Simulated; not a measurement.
# NbC (Niobocarbide, Fm-3m) under uniaxial strain along [110], part 2 of 2

Aim: how do the optical modes of NbC (Niobocarbide, Fm-3m) shift and split under this strain?

DFT PBEsol, scalar-relativistic, plane waves, PAW; PAW set soft_1.

So far. Step 3 (Tight relaxation): The forces vanish by symmetry and the pressure is 0.007 GPa, within the tolerances set. The cell now holds 11.01 Å³/atom.

### 4. Modes at rest

Phonons follow from the second derivative of the energy, found here by linear response.

The modes at rest are the reference of the series.

The input, input.yaml:

```yaml
crystal:
  lattice:
    - [0.0, 2.2248818721, 2.2248818721]
    - [2.2248818721, 0.0, 2.2248818721]
    - [2.2248818721, 2.2248818721, 0.0]
  atoms:
    - { symbol: C, position: [0.5, 0.5, 0.5] }
    - { symbol: Nb, position: [0.0, 0.0, 0.0] }
kpoints:
  mp_grid: { grid: [16, 16, 16] }
hamiltonian:
  xc: pbesol
  pseudopotentials: { kind: paw, paw: { folder: soft_1 }, xc_functional: pbe }
scf:
  occupations: { method: methfessel_paxton, width: 0.2 }
output:
  eigenvalues: true
phonons:
  method: dfpt
```

On the command line:

```console
$ dft run input.yaml --threads 4 --pin off --max-ram 10240MiB --backend cpu --events-out ev --progress --plain --runs-dir out
```

Numbers of over 12 decimals in the logs are rounded to 6 here.

What it wrote:

```text
[...]
Crystal: 2 atoms, lattice volume = 22.027 Å³
Basis set: ecut = 420 eV, 411 PW (Γ), exchange–correlation on 48×48×48 points (8 copies of the dense FFT grid, shifted against one another)
Bands: 13, of which v1, the nominal top of the filled ones, is band 9 counted from 1 (8 counted from 0)
Symmetry: 48 space group operations
k-points: 349 of 4096 (irreducible under 8 space group operations, time reversal used)
[...]
SCF iter   1: F=—  HF=-4745.563180 eV  |F-HF|=—  |Δ(HF+E_count)|=         —  Δρ=1.61e-1  dr2=8.31e0  ethr=3.10e-3  ⟨swp⟩=5.0  Hψ=48704  notcnv=0  defer=3
[...]
SCF iter   9: F=-4743.416643 eV  HF=-4743.416643 eV  |F-HF|=9.09e-13  |Δ(HF+E_count)|=  1.00e-11  S|Δr|=    0.00e0  Δρ=2.93e-8  dr2=2.85e-14  ethr=1.00e-12  ⟨swp⟩=10.4  Hψ=29761  notcnv=0
SCF 1 converged in 9 iterations: F = -4743.416643 eV  dr2 = 2.85e-14
[...]
DFPT response loops at Γ: preconditioner auto → Kerker (q_TF=auto, 2.613 Å⁻¹) (partly filled bands, converged f_vac=0.000); β = 1.00, the filter's whole step (`scf.mixing.beta` (0.50) is not read by the response loops under this deck's `scf.mixing.preconditioner`; to damp them name `kerker` or `kerker_dos`, under which they read `scf.mixing.beta`, and type it under 1.00, their step now; both keys bind the ground state too); Broyden in place of MSR1
SCF converged after 9 iterations
[...]
Free energy (F): -4743.416643 eV
[...]
Internal energy: -4743.416509 eV  (E = F + TS)
E sigma→0 (E₀):  -4743.416610 eV
Entropy (-TS):   -0.000135 eV (-0.067 meV/atom)
Fermi energy:    18.956885 eV
Step filling:    the computed levels leave a gap of 0.0000 eV = 0.0 smearing widths at the electron count; against every level under it full and every level over it empty, smearing changes F+E_penalty+E_count by +0.099 meV and its σ→0 estimate by +0.132 meV
[...]
--- Band table (eV; the first three rows and the last of 349) ---
  k-point 0: bands = [... 5 lower, 17.6166, 17.6166, 17.6166, 18.7622, 18.7622, 18.7622, 19.3332, 19.3332, ... 4 higher]
  k-point 1: bands = [... 5 lower, 17.1550, 17.4555, 17.4555, 18.1584, 18.1584, 19.0272, 20.2985, 20.2985, ... 4 higher]
  k-point 2: bands = [... 5 lower, 16.2644, 16.6671, 16.6671, 18.2258, 18.2258, 19.4049, 21.6099, 21.6099, ... 4 higher]
  k-point 348: bands = [... 5 lower, 14.2763, 14.5435, 14.5435, 20.5402, 20.5402, 22.3040, 24.2757, 24.5431, ... 4 higher]
--- Phonons (Γ-DFPT): 2 representative perturbations + reference, on 349 of 4096 k-points (Σ response iterations 6) ---
  k mesh reduced under 8 symmetry operations, with k and −k counted as one. Each operation leaves every solved perturbation unchanged. A smaller set is not used because it would not reduce the number of displacements times k-points to solve
  ASR residual: 1.545e-5 → 0.000e0 eV/Å²; symmetrization residual: 1.473e-7 eV/Å²
  ASR residual per site (eV/Å²): 9.55e-7 1.54e-5
  Γ frequencies (cm⁻¹): 0.00 0.00 0.00 545.13 545.13 545.13
  non-analytic LO–TO correction: not included (Born effective charges unavailable; polar crystals: no LO–TO splitting at Γ)
```

Elapsed: 15 s, on 4 threads of Arm Neoverse N1, shared host; peak memory 0.59 GiB; 53 s of CPU time.

This step gave:

| Item | Value |
| --- | --- |
| sum-rule residual before enforcement | 1.54e-5 eV/Å² |
| point group | m-3m |
| highest optical mode at the zone centre (no LO-TO term) | 545.1 cm⁻¹ |
| lowest optical zone-centre mode | 545.1 cm⁻¹ |

Patterns of degenerate modes are one choice out of their space. The modes at Γ (shares of kinetic energy by element, %):

```tsv
mode	frequency (cm⁻¹)	symmetry	C %	Nb %
1	0.0	acoustic	11	89
2	0.0	acoustic	11	89
3	0.0	acoustic	11	89
4	545.1	T1u	89	11
5	545.1	T1u	89	11
6	545.1	T1u	89	11
```

Displacements in mode 6 (545.1 cm⁻¹), the largest set to 1:
```
C1   0.00  0.00  1.00
Nb2  0.00  0.00 -0.13
```

Before it was imposed, the acoustic sum rule was missed by 1.5e-5 eV/Å². Small misses are needed for a sound result but don't prove that mesh and cutoff are converged. The lowest optical mode is real, 545 cm⁻¹.

### 5. A member of the series: uniaxial strain of +4 % along [110]

The cell takes a uniaxial strain of +4 % along [110]. The strained length and the angles are held, while the rest of the cell and the atoms relax.

input.yaml, the sections that differ from step 4:

```yaml
crystal:
  lattice:
    - [0.0565090981, 2.2573680489, 2.2179553912]
    - [2.2573680489, 0.0565090981, 2.2179553912]
    - [2.3138771469, 2.3138771469, 0.0]
  atoms:
    - { symbol: C, position: [0.5, 0.5, 0.5] }
    - { symbol: Nb, position: [0.0, 0.0, 0.0] }
  conventional_axes: [[0, 0, 1], [1, -1, 0], [1, 1, -1]]
output:
  forces: true
  stress: true
  eigenvalues: true
relax:
  adjacent_minimum: "off"
  f_tol: 0.001
  max_steps: 60
  cell: { stress_tol: 0.01, fix: [a, angles] }
# kpoints, hamiltonian, scf: as in step 4
# phonons: removed
```

What it wrote:

```text
[...]
Crystal: 2 atoms, lattice volume = 22.590 Å³
Basis set: ecut = 420 eV, 439 PW (Γ), exchange–correlation on 48×48×48 points (8 copies of the dense FFT grid, shifted against one another)
Bands: 13, of which v1, the nominal top of the filled ones, is band 9 counted from 1 (8 counted from 0)
Symmetry: 8 space group operations
[...]
k-points: 621 of 4096
[...]
k-point 620: bands = [... 5 lower, 14.3447, 14.8286, 16.9070, 17.4743, 20.5562, 21.7503, 21.7823, 25.1251, ... 4 higher]
--- Relaxed structure (5 steps of the walk, 5 accepted, 1 SCFs on fresh bases) ---
[...]
cell:  # Å, volume = 22.4828 Å³
    - [0.060360, 2.253517, 2.215191]
    - [2.253517, 0.060360, 2.215191]
    - [2.3138771469, 2.3138771469, -5.21625102339198e-11]
  atoms:
    - { symbol: C, position: [0.5, 0.5, 0.500000] }
    - { symbol: Nb, position: [0, 0, 0] }
[key lines of the parts left out:]
SCF converged after 4 iterations
Free energy (F): -4743.365701 eV
Fermi energy:    18.537641 eV
P = ⅓ Tr σ = -6.0050 GPa (-60.050 kbar)
```

It took 30 s on 4 threads; peak memory 0.53 GiB; 1.9 min of CPU time.

Step by step:

```tsv
step	energy less that of the first step (eV)	largest force component (eV/Å)	pressure (GPa)	volume (Å³)
1	0.0000	0.0000	-7.39	22.59
2	-0.0004	0.0000	-4.94	22.40
3	-0.0007	0.0000	-6.02	22.48
4	-0.0007	0.0000	-6.00	22.48
5	-0.0007	0.0000	-6.00	22.48
6*	-0.0006	0.0000	-6.00	22.48
```

Relaxation steps marked * repeat the geometry before them on a plane-wave basis chosen anew for their cell, so energy and pressure can jump there.

The run keeps the 8 symmetry operations that it works with, so distortions that break them were not tested.

```tsv
conventional cell, symmetrised	before	after	change
a (Å)	3.112	3.102	-0.3 %
b (Å)	3.272	3.272	-0.0 %
c (Å)	4.436	4.430	-0.1 %
volume (Å³/atom)	11.29	11.24	-0.5 %
```

Final coordinates:

```xyz
2
Lattice="0.0604 2.2535 2.2152 2.2535 0.0604 2.2152 2.3139 2.3139 0.0000" Properties=species:S:1:pos:R:3 pbc="T T T"
C     2.3139    2.3139    2.2152
Nb    0.0000    0.0000    0.0000
```

Numbers from this step:

| Quantity | Value |
| --- | --- |
| pressure | -6.005 GPa |
| volume per atom | 11.24 Å³ |

The forces vanish by symmetry.

The cell shrank by 0.5 % in volume.

### 6. Modes of this member: uniaxial strain of +4 % along [110]

The zone-centre modes follow for uniaxial strain of +4 % along [110].

input.yaml, the sections that differ from step 5:

```yaml
crystal:
  lattice:
    - [0.0603598921, 2.2535172548, 2.2151913202]
    - [2.2535172548, 0.0603598921, 2.2151913202]
    - [2.3138771469, 2.3138771469, -1.0e-10]
  atoms:
    - { symbol: C, position: [0.5, 0.5, 0.5] }
    - { symbol: Nb, position: [0.0, 0.0, 0.0] }
output:
  eigenvalues: true
phonons:
  method: dfpt
# kpoints, hamiltonian, scf: as in step 5
# relax: removed
```

What it wrote:

```text
zone centre: on kpoints.mp_grid the ground state, and the responses unless they are solved on pairs of k-points, stand on 1098 of the mesh's 4096 k-points, reduced under 4 symmetry operations, with k and −k counted as one. Each operation leaves every solved displacement unchanged or reverses it
[...]
Crystal: 2 atoms, lattice volume = 22.483 Å³
Basis set: ecut = 420 eV, 435 PW (Γ), exchange–correlation on 48×48×48 points (8 copies of the dense FFT grid, shifted against one another)
Bands: 13, of which v1, the nominal top of the filled ones, is band 9 counted from 1 (8 counted from 0)
Symmetry: 8 space group operations
k-points: 1098 of 4096 (irreducible under 4 space group operations)
[...]
SCF iter   1: F=—  HF=-4745.502880 eV  |F-HF|=—  |Δ(HF+E_count)|=         —  Δρ=1.58e-1  dr2=8.36e0  ethr=3.10e-3  ⟨swp⟩=5.0  Hψ=153362  notcnv=0  defer=5
[...]
SCF iter   9: F=-4743.365701 eV  HF=-4743.365701 eV  |F-HF|=3.64e-12  |Δ(HF+E_count)|=  1.36e-11  S|Δr|=    0.00e0  Δρ=1.52e-7  dr2=3.82e-12  ethr=1.00e-12  ⟨swp⟩=10.8  Hψ=95411  notcnv=0
SCF 1 converged in 9 iterations: F = -4743.365701 eV  dr2 = 3.82e-12
[...]
SCF converged after 9 iterations
[...]
Free energy (F): -4743.365701 eV
[...]
Internal energy: -4743.364518 eV  (E = F + TS)
E sigma→0 (E₀):  -4743.365406 eV
Entropy (-TS):   -0.001183 eV (-0.592 meV/atom)
Fermi energy:    18.537641 eV
[...]
--- Band table (eV; the first three rows and the last of 1098) ---
  k-point 0: bands = [... 5 lower, 16.8320, 17.2766, 17.5220, 18.1429, 18.4014, 18.5260, 18.8253, 19.0051, ... 4 higher]
  k-point 1: bands = [... 5 lower, 16.5034, 16.9546, 17.3028, 17.8357, 17.9547, 18.5019, 19.8050, 19.8814, ... 4 higher]
  k-point 2: bands = [... 5 lower, 15.6897, 16.2137, 16.5077, 17.8199, 18.0834, 18.9150, 21.0274, 21.1433, ... 4 higher]
  k-point 1097: bands = [... 5 lower, 14.3447, 14.8286, 16.9070, 17.4743, 20.5562, 21.7502, 21.7823, 25.1251, ... 4 higher]
[...]
ASR residual: 1.208e-4 → 0.000e0 eV/Å²; symmetrization residual: 5.836e-7 eV/Å²
  ASR residual per site (eV/Å²): 4.42e-5 1.21e-4
  Γ frequencies (cm⁻¹): 0.00 0.00 0.00 494.49 508.44 554.66
[...]
```

Wall time 63 s (4 threads); peak memory 1.2 GiB; 3.9 min of CPU time.

Numbers from this step:

```yaml
sum_rule_residual_before_enforcement: 1.21e-4 eV/Å²
point_group: mmm
highest_optical_mode_at_the_zone_centre_no_lo_to_term: 554.7 cm⁻¹
lowest_optical_zone_centre_mode: 494.5 cm⁻¹
```

Patterns of degenerate modes are one choice out of their space. Modes at Γ, with each element's share of the kinetic energy:

```tsv
mode	frequency (cm⁻¹)	symmetry	C %	Nb %
1	0.0	acoustic	11	89
2	0.0	acoustic	11	89
3	0.0	acoustic	11	89
4	494.5	B2u	89	11
5	508.4	B3u	89	11
6	554.7	B1u	89	11
```

Displacements in mode 4 (494.5 cm⁻¹), the largest set to 1:
```
C1   1.00  1.00  0.00
Nb2 -0.13 -0.13  0.00
```

Displacements in mode 5 (508.4 cm⁻¹), the largest set to 1:
```
C1  -1.00  1.00  0.00
Nb2  0.13 -0.13  0.00
```

The lowest optical mode is real, 494 cm⁻¹, and the highest lies at 554.7 cm⁻¹.

### 7. A member of the series: uniaxial strain of -4 % along [110]

The cell takes a uniaxial strain of -4 % along [110]. The strained length and the angles are held, while the rest of the cell and the atoms relax.

input.yaml, the sections that differ from step 6:

```yaml
crystal:
  lattice:
    - [-0.0581410904, 2.1940276876, 2.2316758738]
    - [2.1940276876, -0.0581410904, 2.2316758738]
    - [2.1358865973, 2.1358865973, 0.0]
  atoms:
    - { symbol: C, position: [0.5, 0.5, 0.5] }
    - { symbol: Nb, position: [0.0, 0.0, 0.0] }
  conventional_axes: [[0, 0, 1], [1, -1, 0], [1, 1, -1]]
output:
  forces: true
  stress: true
  eigenvalues: true
relax:
  adjacent_minimum: "off"
  f_tol: 0.001
  max_steps: 60
  cell: { stress_tol: 0.01, fix: [a, angles] }
# kpoints, hamiltonian, scf: as in step 6
# phonons: removed
```

What it wrote:

```text
[...]
Crystal: 2 atoms, lattice volume = 21.470 Å³
Basis set: ecut = 420 eV, 415 PW (Γ), exchange–correlation on 48×48×48 points (8 copies of the dense FFT grid, shifted against one another)
Bands: 13, of which v1, the nominal top of the filled ones, is band 9 counted from 1 (8 counted from 0)
Symmetry: 8 space group operations
[...]
k-points: 621 of 4096
[...]
k-point 620: bands = [... 5 lower, 15.0043, 15.4285, 17.8887, 18.4993, 21.5388, 22.8428, 22.8434, 26.1759, ... 4 higher]
--- Relaxed structure (6 steps of the walk, 6 accepted, 2 SCFs on fresh bases) ---
[...]
cell:  # Å, volume = 21.5852 Å³
    - [-0.063157, 2.199043, 2.233662]
    - [2.199043, -0.063157, 2.233662]
    - [2.135887, 2.135887, 4.78537814016993e-11]
  atoms:
    - { symbol: C, position: [0.500000, 0.500000, 0.500000] }
    - { symbol: Nb, position: [0, 0, 0] }
[key lines of the parts left out:]
SCF converged after 4 iterations
Free energy (F): -4743.359181 eV
Fermi energy:    19.408652 eV
P = ⅓ Tr σ = 7.0206 GPa (70.206 kbar)
```

Run time: 40 s. Hardware: 4 threads; peak memory 0.52 GiB.

The steps of the relaxation:

```tsv
step	energy less that of the first step (eV)	largest force component (eV/Å)	pressure (GPa)	volume (Å³)
1	0.0000	0.0000	8.92	21.47
2	-0.0006	0.0000	6.03	21.65
3	-0.0008	0.0000	6.99	21.59
4	-0.0008	0.0000	7.02	21.59
5	-0.0008	0.0000	7.02	21.58
6*	-0.0010	0.0000	7.03	21.58
7	-0.0010	0.0000	7.02	21.59
8*	-0.0010	0.0000	7.02	21.59
```

Relaxation steps marked * repeat the geometry before them on a plane-wave basis chosen anew for their cell, so energy and pressure can jump there.

Forces are held to the 8 operations that the run works with; a distortion that breaks them can't arise in this run.

```tsv
conventional cell, symmetrised	before	after	change
a (Å)	3.021	3.021	+0.0 %
b (Å)	3.185	3.199	+0.4 %
c (Å)	4.463	4.467	+0.1 %
volume (Å³/atom)	10.74	10.79	+0.5 %
```

Final coordinates:

```
C Nb
1.0
    -0.06316    2.19904    2.23366
     2.19904   -0.06316    2.23366
     2.13589    2.13589    0.00000
C Nb
1 1
Direct
  0.50000 0.50000 0.50000
  0.00000 0.00000 0.00000
```

This step gave:

```
pressure        : 7.021 GPa
volume per atom : 10.79 Å³
```

The forces vanish by symmetry.

### 8. Zone-centre modes of the member: uniaxial strain of -4 % along [110]

The zone-centre modes follow for uniaxial strain of -4 % along [110].

input.yaml, the sections that differ from step 7:

```yaml
crystal:
  lattice:
    - [-0.0631566308, 2.199043228, 2.2336615785]
    - [2.199043228, -0.0631566308, 2.2336615785]
    - [2.1358865973, 2.1358865973, 0.0]
  atoms:
    - { symbol: C, position: [0.5, 0.5, 0.5] }
    - { symbol: Nb, position: [0.0, 0.0, 0.0] }
output:
  eigenvalues: true
phonons:
  method: dfpt
# kpoints, hamiltonian, scf: as in step 7
# relax: removed
```

What it wrote:

```text
[...]
Crystal: 2 atoms, lattice volume = 21.585 Å³
Basis set: ecut = 420 eV, 415 PW (Γ), exchange–correlation on 48×48×48 points (8 copies of the dense FFT grid, shifted against one another)
Bands: 13, of which v1, the nominal top of the filled ones, is band 9 counted from 1 (8 counted from 0)
Symmetry: 8 space group operations
k-points: 1098 of 4096 (irreducible under 4 space group operations)
[...]
k-point 2: bands = [... 5 lower, 16.8401, 16.8499, 17.1245, 18.3551, 18.6100, 19.9117, 22.0895, 22.2560, ... 4 higher]
  k-point 1097: bands = [... 5 lower, 15.0043, 15.4285, 17.8887, 18.4993, 21.5388, 22.8428, 22.8434, 26.1759, ... 4 higher]
[...]
ASR residual: 7.202e-5 → 0.000e0 eV/Å²; symmetrization residual: 1.030e-6 eV/Å²
  ASR residual per site (eV/Å²): 2.62e-5 7.20e-5
  Γ frequencies (cm⁻¹): 0.00 0.00 0.00 525.66 580.95 582.10
[...]
[key lines of the parts left out:]
SCF converged after 9 iterations
Free energy (F): -4743.359181 eV
Fermi energy:    19.408652 eV
```

It took 63 s on 4 threads; peak memory 1.2 GiB; 3.9 min of CPU time.

This step gave:

```
sum-rule residual before enforcement                    : 7.20e-5 eV/Å²
highest optical mode at the zone centre (no LO-TO term) : 582.1 cm⁻¹
lowest optical zone-centre mode                         : 525.7 cm⁻¹
```

Patterns of degenerate modes are one choice out of their space. The modes at Γ (shares of kinetic energy by element, %):

```tsv
mode	frequency (cm⁻¹)	symmetry	C %	Nb %
1	0.0	acoustic	11	89
2	0.0	acoustic	11	89
3	0.0	acoustic	11	89
4	525.7	B1u	89	11
5	581.0	B3u	89	11
6	582.1	B2u	89	11
```

The lowest optical mode is real, 526 cm⁻¹, and the highest lies at 582.1 cm⁻¹.

For the highest optical mode at the zone centre (no LO-TO term), step 4 gave 545 cm⁻¹; this run, with strain -4 %, gives 582 cm⁻¹ (+7 %).

### 9. All members side by side

The members are set side by side, also those not shown above.

Stress is positive in compression; energies are extrapolated to zero smearing, and E0 is that at rest; the edges not held and the atoms are relaxed in each cell; all runs use 16×16×16 k points and Methfessel-Paxton smearing of 0.2 eV. State of the crystal along the series:

```tsv
strain (%)	stress along the axis (GPa)	free strain along [-110] (%)	free strain along [001] (%)	E - E0 (meV/atom)
-4	21.06	1.677	0.3946	28.66
-3	15.54	1.226	0.3054	15.89
-2	10.19	0.7995	0.2075	6.964
-1	5.016	0.3916	0.105	1.719
0	0.007291	0	0	0
1	-4.863	-0.3731	-0.1021	1.674
2	-9.566	-0.7321	-0.2041	6.622
3	-14	-1.08	-0.3113	14.69
4	-18	-1.426	-0.4355	25.6
```

Optical modes are counted from below at rest and tracked from member to member by their patterns, and modes that stay within 0.3 cm⁻¹ of each other stand once; labels, where given, are those at rest; the edges not held and the atoms are relaxed in each cell; all runs use 16×16×16 k points and Methfessel-Paxton smearing of 0.2 eV. Optical modes along the series:

```tsv
strain (%)	optical mode 1 T1u, moving along [110] (cm⁻¹)	optical mode 2 T1u, moving along [-110] (cm⁻¹)	optical mode 3 T1u, moving along [001] (cm⁻¹)
-4	581	582.1	525.7
-3	572.6	573.2	531.3
-2	564.1	563.9	536.6
-1	555.2	554.4	541.2
0	545.1	545.1	545.1
1	533.4	536.2	548.2
2	520.3	527.5	550.6
3	506.9	518.3	552.5
4	494.5	508.4	554.7
```

Value and slope at zero strain of a cubic (a lower polynomial where under five rows exist) through the rows within 2 % of rest. Slopes at rest:

```tsv
mode	frequency (cm⁻¹)	shift per percent of strain (cm⁻¹)	shift per GPa of compressive stress (cm⁻¹)
optical mode 1 T1u, moving along [110]	545.1	-10.85	2.2
optical mode 2 T1u, moving along [-110]	545.2	-9.08	1.84
optical mode 3 T1u, moving along [001]	545.1	3.45	-0.7
```

### 10. Outcome

- members: 9
- highest optical mode at the zone centre (no LO-TO term), at rest: 545.1 cm⁻¹
- Young’s modulus along [110]: 494 GPa
- optical mode 1 T1u, moving along [110], shift per percent: -10.85 cm⁻¹
- optical mode 2 T1u, moving along [-110], shift per percent: -9.08 cm⁻¹
- optical mode 3 T1u, moving along [001], shift per percent: 3.45 cm⁻¹

**Reading.** The stress changes by 4.94 GPa for each percent, a Young’s modulus of 494 GPa along [110]. For each percent the free edges respond with -0.38 % along [-110] and -0.10 % along [001]. The strain lowers the symmetry: the level at 545.1 cm⁻¹ splits, into 581.0, 582.1 and 525.7 cm⁻¹ at -4 %. Within 2 % of rest optical mode 3 T1u, moving along [001] bends away from a straight line, so a single slope holds only near rest. The fastest shift in the table of slopes is -10.8 cm⁻¹ for each percent (optical mode 1 T1u, moving along [110]), or 2.2 cm⁻¹ for each GPa of compressive stress. For small strain, the measured shift of a line that Raman or infrared light can see, divided by its slope, estimates the stress, if the state of stress is of this kind. These are harmonic frequencies at zero temperature: anharmonic shifts, linewidths and thermal expansion are left out. With no gap, or one that is small against the smearing, the frequencies hang on the k mesh and the smearing, most of all near Kohn anomalies. The runs are without spin polarisation, although the cell has an odd electron count. The PAW files were made for PBE; the program adapts parts of them to the functional of the run, but their partial waves stay those of PBE, an approximation that was not tested in this session. Only the zone centre was solved, so an instability at another wavevector cannot show here.

[Logs are printed without paths, hosts, clocks, repeated set-up lines and the standing remarks that a program may print on its own settings, such as how far it seeks lower states.]

[Hosts, paths, dates, database ids (printed as entryN), source tags and the programs' standing remarks are cut or masked in the printed files.]
